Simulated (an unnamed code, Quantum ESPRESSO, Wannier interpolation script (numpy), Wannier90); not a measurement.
**AgI: intrinsic spin Hall effect**

Aim: the intrinsic spin Hall conductivity of AgI and its change with filling.

Method: PBE, plane waves, spinors with spin–orbit coupling; Wannier interpolation on the unnamed code's states.

The database entry behind the starting cell lists a pressure of 6.4 GPa, so it need not match the best structure at ambient conditions.

**1. Set-up**

Symmetry: Fm-3m, No. 225, cubic system. The conventional cell has a = 5.857 Å, b = 5.857 Å, c = 5.857 Å, α = 90.00°, β = 90.00°, γ = 90.00°. Ag has 6 I at 2.93 Å nearest. Nearest to I lie 6 Ag at 2.93 Å. Farther neighbours and most contacts between anions are not listed.

The cell is taken from the Crystallography Open Database. 

**2. SCF on spinors**

Without spin–orbit coupling the spin Hall conductivity of a non-magnetic crystal vanishes, so the run uses two-component states. It also sets the energy scale for the windows of the Wannier step. A path through the zone is solved too, as a test for the model.

File input.yaml:

```yaml
crystal:
  lattice:
    - [0.0, 2.9285, 2.9285]
    - [2.9285, 0.0, 2.9285]
    - [2.9285, 2.9285, 0.0]
  atoms:
    - { symbol: Ag, position: [0.5, 0.5, 0.5] }
    - { symbol: I, position: [0.0, 0.0, 0.0] }
kpoints:
  mp_grid: { grid: [6, 6, 6] }
  band_path:
    path:
      - [0.0, 0.0, 0.0]
      - [0.5, 0.0, 0.5]
      - [0.625, 0.25, 0.625]
      - [0.375, 0.375, 0.75]
      - [0.0, 0.0, 0.0]
      - [0.5, 0.5, 0.5]
    npoints: 15
scf:
  occupations: { method: fermi_dirac, width: 0.05 }
  n_extra_bands: 4
  max_iter: 120
hamiltonian:
  xc: pbe
  pseudopotentials: { kind: nc_fr }
magnetization:
  noncollinear: true
  spin_orbit: true
basis:
  ecutwfc: 890.0
output:
  write_bands: true
  eigenvalues: true
checkpoint:
  write: ck
```

The run is started by

```
$ dft run input.yaml --threads 2 --pin off --max-ram 6144MiB --backend cpu --events-out ev --progress --plain --runs-dir out
```

Numbers of over 12 decimals in the logs are rounded to 6 here.

Log:

```text
Warning: basis.ecutwfc = 890 eV is below the records' recommended 1115.666836 eV, and the density's cutoff is lower with it unless basis.ecutrho_ratio is high enough to keep the records' density cutoff: compare with a run at a higher cutoff
scf.n_extra_bands = 4 over 26 filled bands (N_el = 26.0): the run solves 30 bands
Engine: dft, aarch64-unknown-linux-gnu
Pseudopotentials: kind: nc_fr
Pseudopotential: Ag, nc_fr, valence charge 19, recommended cutoff 1115.666836 eV (normal), Ag.nc_fr.paw (PseudoDojo's, or run here from an input of PseudoDojo's: the run reads no file of this project's for it)
Pseudopotential: I, nc_fr, valence charge 7, recommended cutoff 952.398519 eV (normal), I.nc_fr.paw (PseudoDojo's, or run here from an input of PseudoDojo's: the run reads no file of this project's for it)
Functional definition: PBE
  parameter kappa = 0.804
  parameter beta = 0.066725
  exchange = pbe_x(kappa = kappa, mu = beta*pi^2/3)
  correlation = pbe_c(beta = beta)
non-collinear run that drives no moment, with spin-orbit: no starting moment large enough to seed its density (crystal.atoms[].spin), no starting occupations that ask for one, no magnetisation constraint and no magnetic field, so the semilocal B_xc is pinned to zero
Crystal: 2 atoms, lattice volume = 50.230 Å³
Basis set: ecut = 890 eV, 2975 PW (Γ)
Bands: 30, of which v1, the nominal top of the filled ones, is band 26 counted from 1 (25 counted from 0)
Symmetry: 48 space group operations + 48 with time reversal
Magnetic group: BNS 225.117 (UNI 1619), of the structure as read, at distance tolerance 3.7e-5 Å
k-points: 16 of 216
Projection manifold: j_resolved (fully-relativistic pseudo-atomic orbitals)
Non-local potential: Ag, projectors of the file, l = 0: 2, l = 1: 4, l = 2: 4
Non-local potential: I, projectors of the file, l = 0: 2, l = 1: 4, l = 2: 4, l = 3: 4
Initial density: superposition of atomic densities (chi_scale 0.1, normalization cell, long waves kept (reshape's long-wave potential 0.00 eV rms))
Initial wavefunctions: pseudopotential atomic-orbital guess
Functional: x = pbe(κ = 0.804, μ = 0.219515), c = pbe(β = 0.066725)
SCF iter   1: F=—  HF=-4570.354541 eV  |F-HF|=—  |Δ(HF+E_count)|=         —  Δρ=2.54e-2  dr2=3.15e-1  dr2_m=0.00e0 (ungated)  ethr=3.10e-3  |M|=0.00e0 ∫|m|=0.00e0 μB  |m|>n=0.0e0 m-floor=0.0e0 τ_xc=0.0e0  β_m=0.30  ⟨swp⟩=9.5  Hψ=1402  notcnv=0
preconditioner: auto → none  [insulator: Δε(μ)=0.982 eV  Ē_g=8.945 eV  σ=0.050 eV  W_gap=0.55  n_scr=14 (ndim 8)  ℏωp=22.2 eV  f_vac=0.000  D(μ)=0.32/eV (n_scr^D=0)  ε∞_Penn≈7.2]
SCF iter   2: F=—  HF=-4570.263263 eV  |F-HF|=—  |Δ(HF+E_count)|=   9.13e-2  Δρ=7.36e-3  dr2=1.68e-2  dr2_m=0.00e0 (ungated)  ethr=1.21e-3  |M|=0.00e0 ∫|m|=0.00e0 μB  |m|>n=0.0e0 m-floor=0.0e0 τ_xc=0.0e0  β_m=0.33  ⟨swp⟩=2.9  Hψ=453  notcnv=0
SCF iter   3: F=—  HF=-4570.262465 eV  |F-HF|=—  |Δ(HF+E_count)|=   7.98e-4  Δρ=4.14e-3  dr2=3.75e-3  dr2_m=0.00e0 (ungated)  ethr=6.45e-5  |M|=0.00e0 ∫|m|=0.00e0 μB  |m|>n=0.0e0 m-floor=0.0e0 τ_xc=0.0e0  β_m=0.52  ⟨swp⟩=2.0  Hψ=431  notcnv=0
SCF iter   4: F=—  HF=-4570.263648 eV  |F-HF|=—  |Δ(HF+E_count)|=   1.18e-3  Δρ=9.50e-4  dr2=2.13e-4  dr2_m=0.00e0 (ungated)  ethr=1.44e-5  |M|=0.00e0 ∫|m|=0.00e0 μB  |m|>n=0.0e0 m-floor=0.0e0 τ_xc=0.0e0  β_m=0.61  ⟨swp⟩=2.7  Hψ=402  notcnv=0
SCF iter   5: F=—  HF=-4570.263740 eV  |F-HF|=—  |Δ(HF+E_count)|=   9.21e-5  Δρ=9.88e-5  dr2=4.46e-6  dr2_m=0.00e0 (ungated)  ethr=8.20e-7  |M|=0.00e0 ∫|m|=0.00e0 μB  |m|>n=0.0e0 m-floor=0.0e0 τ_xc=0.0e0  β_m=0.76  ⟨swp⟩=2.0  Hψ=383  notcnv=0
SCF iter   6: F=—  HF=-4570.263851 eV  |F-HF|=—  |Δ(HF+E_count)|=   1.11e-4  Δρ=1.69e-5  dr2=5.04e-8  dr2_m=0.00e0 (ungated)  ethr=3.85e-10  |M|=0.00e0 ∫|m|=0.00e0 μB  |m|>n=0.0e0 m-floor=0.0e0 τ_xc=0.0e0  β_m=0.88  ⟨swp⟩=5.3  Hψ=1267  notcnv=0
SCF iter   7: F=-4570.263851 eV  HF=-4570.263851 eV  |F-HF|=6.32e-10  |Δ(HF+E_count)|=   4.15e-8  Δρ=2.23e-6  dr2=1.71e-9  dr2_m=0.00e0 (ungated)  ethr=1.94e-10  |M|=0.00e0 ∫|m|=0.00e0 μB  |m|>n=0.0e0 m-floor=0.0e0 τ_xc=0.0e0  ⟨swp⟩=1.0  Hψ=687  notcnv=0
SCF 1 converged in 7 iterations: F = -4570.263851 eV  dr2 = 1.71e-9
NSCF: frozen V_eff on 76 k-points
SCF converged after 7 iterations
Magnetization: |M| = 0.0000 μB,  M = (+0.0000, +0.0000, +0.0000) μB
Absolute magnetization: 0.0000 μB (∫|m|)
  site 0: m = (+0.0000, +0.0000, +0.0000) μB, |m| = 0.0000 μB  (R = 1.21 Å)
  site 1: m = (+0.0000, +0.0000, +0.0000) μB, |m| = 0.0000 μB  (R = 1.21 Å)
Free energy (F): -4570.263851 eV
Harris-Foulkes:  -4570.263851 eV  (|F-HF|=6.32e-10)
Internal energy: -4570.261710 eV  (E = F + TS)
E sigma→0 (E₀):  -4570.262781 eV
Entropy (-TS):   -0.002141 eV (-1.070 meV/atom)
Fermi energy:    10.387037 eV
--- Per-component energies (eV) ---
  E_band       = -330.190343
  E_kinetic    = 1535.720753
  E_local      = -4147.346596  (includes V_loc(G=0)·N_el)
  E_nonlocal   = -0.366585
  E_hartree    = 1449.312882
  E_xc         = -740.485584
  E_vxc        = -616.820957  (∫ρ·V_xc dr)
  E_ewald      = -2667.096580
  E_smearing   = -0.002141  (= −TS)
  E_closure    = 0.000000  (closes the sum)
  Σ components = -4570.263851   (vs F -4570.263851, Δ=0.00e0)
--- Band table (eV; the first three rows and the last of 16) ---
  k-point 0: bands = [... 22 lower, 8.7631, 8.7631, 8.7631, 8.7631, 11.3072, 11.3072, 18.1692, 18.1692]
  k-point 1: bands = [... 22 lower, 8.6510, 8.6510, 9.2013, 9.2013, 12.7214, 12.7214, 16.5833, 16.5833]
  k-point 2: bands = [... 22 lower, 9.4512, 9.4512, 9.9659, 9.9659, 13.3893, 13.3893, 15.7132, 15.7132]
  k-point 15: bands = [... 22 lower, 7.1652, 7.1652, 7.6237, 7.6237, 12.3064, 12.3064, 16.1033, 16.1033]
```

The job ended after 18 s (2 threads of Arm Neoverse V2, shared host; peak memory 0.57 GiB; 36 s of CPU time).

Numbers from this step:

```
Fermi energy                      : 10.39 eV
gap, the smaller of mesh and path : 0.054 eV
```

The run, held to time reversal, converged; its Fermi energy lies at 10.39 eV on this program's zero.

The cutoff lies under the one recommended for these potentials, to save time; total energies need not be converged at it.

**3. Overlaps and projections**

Hall sums need up to millions of k-points, far too many to solve directly. Wannier functions carry the Hamiltonian from a coarse mesh to any point. States in the frozen window are kept exactly on the mesh, and the wide outer window gives the s and p orbitals states to project on.

Trial orbitals: Ag 5s, Ag 4d, I 5s and I 5p (20 spinor functions). The windows are counted from the Fermi energy of the run before: outer to 10.0 eV above it, frozen to -0.3 eV.

input.yaml, the sections that differ from step 2:

```yaml
kpoints:
  mp_grid: { grid: [6, 6, 6] }
checkpoint:
  read: ck
  post_process_only: true
output:
  wannier:
    kmesh: [4, 4, 4]
    projections:
      - { species: Ag, l: s, shell: 5 }
      - { species: Ag, l: d, shell: 4 }
      - { species: I, l: s, shell: 5 }
      - { species: I, l: p, shell: 5 }
    seedname: w
    disentanglement: { window: [-3.89, 20.38], frozen_window: [-3.89, 10.05] }
# crystal, scf, hamiltonian, magnetization, basis: as in step 2
```

Log:

```text
[...]
Crystal: 2 atoms, lattice volume = 50.230 Å³
Basis set: ecut = 890 eV, 2975 PW (Γ)
Bands: 30, of which v1, the nominal top of the filled ones, is band 26 counted from 1 (25 counted from 0)
[... 1 set-up line left out ...]
[...]
k-points: 16 of 216
Projection manifold: j_resolved (fully-relativistic pseudo-atomic orbitals)
[...]
Stability of the state it starts from, as read at its close in the noncollinear treatment: not read negative (Ritz values of 1 − χ₀K, real part plus size of imaginary part, from 0.91 to 1.4, by its mixing steps under the symmetry group of the SCF that read it)
[...]
NSCF: frozen V_eff on 16 k-points
SCF 1: post-processed at a frozen density
[...]
WARN: eigensolver did not converge (k=0): 2 band(s) unlocked after 20 sweeps at ethr=1.48e-12 eV (storage-precision floor; scheduled 1.00e-12 eV) (lowest unlocked band 28, counted from 0; max residual 1.80e-2 eV among the unlocked bands, 1.80e-2 eV over every band; other slots of this pass that fall short are told together in one closing line; warning suppressed until the next SCF loop or pass starts)
WARN: eigensolver did not converge in 6 slots of this pass, the one above among them; of largest residual over every band (k=0): 2 band(s) unlocked (lowest unlocked band 28, counted from 0; max residual 1.80e-2 eV among the unlocked bands, 1.80e-2 eV over every band); of lowest unlocked band (k=0): band 28
the Wannier pass solved 11 of the 64 points of its mesh, and has the states at the others by symmetry: states obtained by the crystal's operations at points that were solved too leave a residual of 4.27e-13 eV (read by the count's bands and the next), within 6.67e-6 eV
[...]
post-processed at a frozen density (a non-self-consistent diagonalisation pass)
Frozen density: held to its close (this run's Kohn–Sham map moves it by 1.007 times the closing residual that it is held to, a close tighter than 2.5e-8 e/Å³ being held as that figure; up to 4 times is held)
Magnetization: |M| = 0.0000 μB,  M = (+0.0000, +0.0000, +0.0000) μB
Absolute magnetization: 0.0000 μB (∫|m|)
  site 0: m = (+0.0000, +0.0000, +0.0000) μB, |m| = 0.0000 μB  (R = 1.21 Å)
  site 1: m = (+0.0000, +0.0000, +0.0000) μB, |m| = 0.0000 μB  (R = 1.21 Å)
Free energy (F): -4570.263851 eV
[...]
Internal energy: -4570.261710 eV  (E = F + TS)
E sigma→0 (E₀):  -4570.262781 eV
Entropy (-TS):   -0.002141 eV (-1.070 meV/atom)
Fermi energy:    10.387037 eV
[...]
--- Band table (eV; the first three rows and the last of 16) ---
  k-point 0: bands = [... 22 lower, 8.7631, 8.7631, 8.7631, 8.7631, 11.3072, 11.3072, 18.1692, 18.1692]
  k-point 1: bands = [... 22 lower, 8.6510, 8.6510, 9.2013, 9.2013, 12.7214, 12.7214, 16.5833, 16.5833]
  k-point 2: bands = [... 22 lower, 9.4512, 9.4512, 9.9659, 9.9659, 13.3893, 13.3893, 15.7132, 15.7132]
  k-point 15: bands = [... 22 lower, 7.1652, 7.1652, 7.6237, 7.6237, 12.3064, 12.3064, 16.1033, 16.1033]
```

Wall time 19 s (2 threads); peak memory 0.56 GiB; 38 s of CPU time.

The run warns that some states missed the solver's threshold; the test on the path below shows whether that reached the model.

The run wrote the overlaps, projections and energies for the next step.

**4. Berry-phase sums**

Now the model is summed over the zone. Several meshes show the convergence; the finer ones use the symmetry of the state to skip equivalent points.

A script picks the subspace from the projections, lowers the spread by a short descent, and takes spin and orbital operators from the orthonormalised projections. Pairs of states closer than 0.02 eV are damped in the spin and orbital sums (the key broadening serves the optics alone). Meshes are rounded to multiples of the Wannier mesh, and the results are averaged over the point group, which imposes its zeros and equalities. The tops of the windows are set anew from the energies on the Wannier mesh. 

File berry.in:

```
seed = w
model = projections
fermi_energy = 10.37536
temperature = 300
threads = 2
meshes = 28 28 28  60 60 60  92 92 92
reduce_mesh = true
outer_window = -3.89 19.86
frozen_window = -3.89 10.30
subspace_iterations = 15
spread_steps = 150
start = atomic
broadening = 0.2
bands_file = bands.tsv
path = 0 0 0  0.5 0 0.5  0.625 0.25 0.625  0.375 0.375 0.75  0 0 0  0.5 0.5 0.5
check_window = 0.33
```

The run is started by

```
$ python berry.py berry.in
```

Log:

```text
Wannier interpolation of Berry-phase quantities

 bands 42, functions 20, k-points 64 (4 4 4), neighbours 8
 states in the outer window: 22 to 32; frozen: 16 to 18
 subspace: Omega_I = 23.5999 A^2 after 15 iterations; least singular value of the projections 4.44e-01; spread descent 13 steps; share on the trial orbitals 0.9919
 total spread 29.3747 A^2
   n      centre (A)                     spread (A^2)
   1    2.9285    2.9285    2.9285     3.0814
   2    2.9285    2.9285    2.9285     3.0814
   3    2.9285    2.9285    2.9285     0.7583
   4    2.9285    2.9285    2.9285     0.7583
   5    2.9285    2.9285    2.9285     0.7375
   6    2.9285    2.9285    2.9285     0.7375
[...]
sums are averaged over 96 operations of the point group (48 with time reversal)

 bands on the path within 0.33 eV of the Fermi level: miss against the run's own, r.m.s. 77.7 meV, largest 296 meV (54 levels)
 model ready after 1 s

 anomalous Hall conductivity at the Fermi level (S/cm)
   mesh            T = 0: yz          zx          xy    |  T: yz          zx          xy       seconds   points summed
   28   28   28          0.0         0.0         0.0  |         0.0         0.0         0.0       7.6     21952
   60   60   60          0.0         0.0         0.0  |         0.0         0.0         0.0       2.8      7680
   92   92   92          0.0         0.0         0.0  |         0.0         0.0         0.0       8.1     23296
 mesh 28 28 28: spin Hall z:xy x:yz y:zx      -8.9      -8.9      -8.9; orbital      61.9      61.9      61.9; Nernst   0.000   0.000   0.000
 mesh 60 60 60: spin Hall z:xy x:yz y:zx      -8.9      -8.9      -8.9; orbital      61.9      61.9      61.9; Nernst   0.000   0.000   0.000
 mesh 92 92 92: spin Hall z:xy x:yz y:zx      -8.9      -8.9      -8.9; orbital      61.9      61.9      61.9; Nernst   0.000   0.000   0.000
 largest part removed by the averaging on the shifted mesh 28 28 28 (noise of model and mesh): ahc 0, shc 0, ohc 0

 at the Fermi level, T = 300 K: states below 18.000, density of states 0.045 /eV a cell
[...]
plasma energies xx yy zz (eV):    0.321    0.321    0.321
[...]
spin Hall conductivity ((hbar/e) S/cm); rows current, columns field
   x         0.0        0.0        0.0
             0.0        0.0       -8.9
             0.0        8.9        0.0
   y         0.0        0.0        8.9
             0.0        0.0        0.0
            -8.9        0.0        0.0
   z         0.0       -8.9        0.0
             8.9        0.0        0.0
             0.0        0.0        0.0
 orbital (atom-centred) Hall conductivity ((hbar/e) S/cm); rows current, columns field
   x         0.0        0.0        0.0
             0.0        0.0       61.9
             0.0      -61.9        0.0
   y         0.0        0.0      -61.9
             0.0        0.0        0.0
            61.9        0.0        0.0
   z         0.0       61.9        0.0
           -61.9        0.0        0.0
             0.0        0.0        0.0
[...]
done after 19 s
```

Run time: 20 s. Hardware: 2 threads; peak memory 0.16 GiB; 38 s of CPU time.

The model misses the run's bands near the Fermi energy by more than 50 meV r.m.s. or 400 meV, so its sums are not taken as properties.

This step gave:

| Item | Value |
| --- | --- |
| least singular value of the projections | 0.4442 |
| miss along the path near the Fermi energy, r.m.s. | 0.07773 eV |
| miss along the path near the Fermi energy, largest | 0.2961 eV |

**5. Outcome**

```yaml
hall_conductivities: none obtained
```

**Reading.** No Hall value is taken from this chain: the model missed its limits, as told above.

[Logs and program files are shortened in this print: banners, set-up blocks, solver, clock and traceback lines can be left out without a mark of their own.]

[Logs are printed without paths, hosts, clocks, repeated set-up lines and the standing remarks that a program may print on its own settings, such as how far it seeks lower states.]

[Hosts, paths, dates, database ids (printed as entryN), source tags and the programs' standing remarks are cut or masked in the printed files.]

[Where a cell is said to come from a database of computed structures, the database is the Materials Project.]

[Lattice constants of own cells that a recipe calls measured were typed without a cited source.]

[This study's Quantum ESPRESSO runs used version 7.5.]
